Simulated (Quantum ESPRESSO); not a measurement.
# Calculated records

### AgBr (Fm-3m): interpolated phonons against the q mesh

The structure is cubic, space group Fm-3m (No. 225). Conventional cell: a = 5.584 Å, b = 5.584 Å, c = 5.584 Å, α = 90.00°, β = 90.00°, γ = 90.00°. Ag has 6 Br at 2.79 Å nearest. Br has 6 Ag at 2.79 Å nearest. Farther neighbours and most contacts between anions are not listed.

```
CELL_PARAMETERS angstrom
-2.79204 0.00000 2.79204
0.00000 2.79204 2.79204
-2.79204 2.79204 0.00000
ATOMIC_POSITIONS crystal
Ag 0.00000 0.00000 0.00000
Br 0.50000 0.50000 0.50000
```

```
method                                                                                  : DFT LDA, scalar-relativistic, plane waves, JTH PAW pseudopotentials
program                                                                                 : Quantum ESPRESSO 7.5
settings of one run                                                                     : cutoff 40 Ry, 12×12×12 k-mesh, fixed occupations, response threshold 1.00e-18, field response on, 4×4×4 q-mesh
notes                                                                                   : The database entry behind the starting cell differs from later determinations by our own check (about 0.6 % short of the room-temperature cell). The field response is not converged in its k mesh. ε∞, the Born charges and what follows from them are probably not converged in the k mesh. These are harmonic frequencies at zero temperature: anharmonic shifts and linewidths and thermal expansion are left out.
space group after relaxation                                                            : Fm-3m
volume per atom                                                                         : 21.8 Å³
gap on the k-mesh                                                                       : 0.375 eV
highest optical zone-centre mode (no LO-TO term)                                        : 97.6 cm⁻¹
highest mode moved by the LO-TO term (probably not converged in the k mesh)             : 132.9 cm⁻¹
mean high-frequency dielectric constant (probably not converged in the k mesh)          : 6.88
largest Born charge in size (third of the trace) (probably not converged in the k mesh) : 1.51 e
mean static dielectric constant (probably not converged in the k mesh)                  : 12.7
q mesh                                                                                  : 4×4×4
lowest mode on the q mesh (acoustic ones at the zone centre apart)                      : 23.7 cm⁻¹
zero-point energy per atom                                                              : 15.8 meV
heat capacity at 300 K                                                                  : 24.5 J/(mol atoms K)
vibrational entropy at 300 K                                                            : 50.4 J/(mol atoms K)
imaginary modes on the q mesh                                                           : none
```

On the path the q mesh 1x1x1 and the q mesh 4x4x4 part by 26.6 cm⁻¹ in the root mean square and 62 cm⁻¹ at most; the first costs 4 % of the second's CPU time. On the path the q mesh 2x2x2 and the q mesh 4x4x4 part by 3.2 cm⁻¹ in the root mean square and 12 cm⁻¹ at most; the first costs 14 % of the second's CPU time.

Measured cost of this study's runs, whether or not they are used above (LDA, AgBr, 2 atoms, cutoff 40 Ry), on shared hosts:

| program | run | k-mesh | q-mesh | hardware | runs | wall time |
| --- | --- | --- | --- | --- | --- | --- |
| Quantum ESPRESSO's pw.x | SCF | 6×6×6 to 12×12×12 | – | 4 MPI ranks of Intel Xeon 6975P-C (Granite Rapids) | 2 | 2.4 to 4.3 s each |
| Quantum ESPRESSO's pw.x | cell relaxation | 10×10×10 | – | 4 MPI ranks of Intel Xeon 6975P-C (Granite Rapids) | 1 | 17 s |
| Quantum ESPRESSO's ph.x | phonons by linear response | 12×12×12 | 1×1×1 to 4×4×4 | 4 MPI ranks of Intel Xeon 6975P-C (Granite Rapids) | 4 | 50 s to 22 min each |
| Quantum ESPRESSO's q2r.x | real-space force constants | 12×12×12 | 1×1×1 to 4×4×4 | 1 thread of Intel Xeon 6975P-C (Granite Rapids) | 3 | 0.63 to 0.66 s each |
| Quantum ESPRESSO's matdyn.x | phonon dispersion | 12×12×12 | 1×1×1 to 4×4×4 | 1 thread of Intel Xeon 6975P-C (Granite Rapids) | 3 | 0.63 to 0.65 s each |
| Quantum ESPRESSO's matdyn.x | phonon density of states | 12×12×12 | 1×1×1 to 4×4×4 | 1 thread of Intel Xeon 6975P-C (Granite Rapids) | 4 | 1.4 to 1.6 s each |
| Quantum ESPRESSO's dynmat.x | zone-centre modes, IR and Raman | 12×12×12 | – | 1 thread of Intel Xeon 6975P-C (Granite Rapids) | 2 | 0.61 s each |

Each time is that of one step. Some steps read the files of earlier runs, which need not all be listed here.

[Host names and launcher messages were left out of these logs when they were recorded.]

[Logs are printed without paths, hosts, clocks, repeated set-up lines and the standing remarks that a program may print on its own settings, such as how far it seeks lower states.]

[Hosts, paths, dates, database ids (printed as entryN), source tags and the programs' standing remarks are cut or masked in the printed files.]
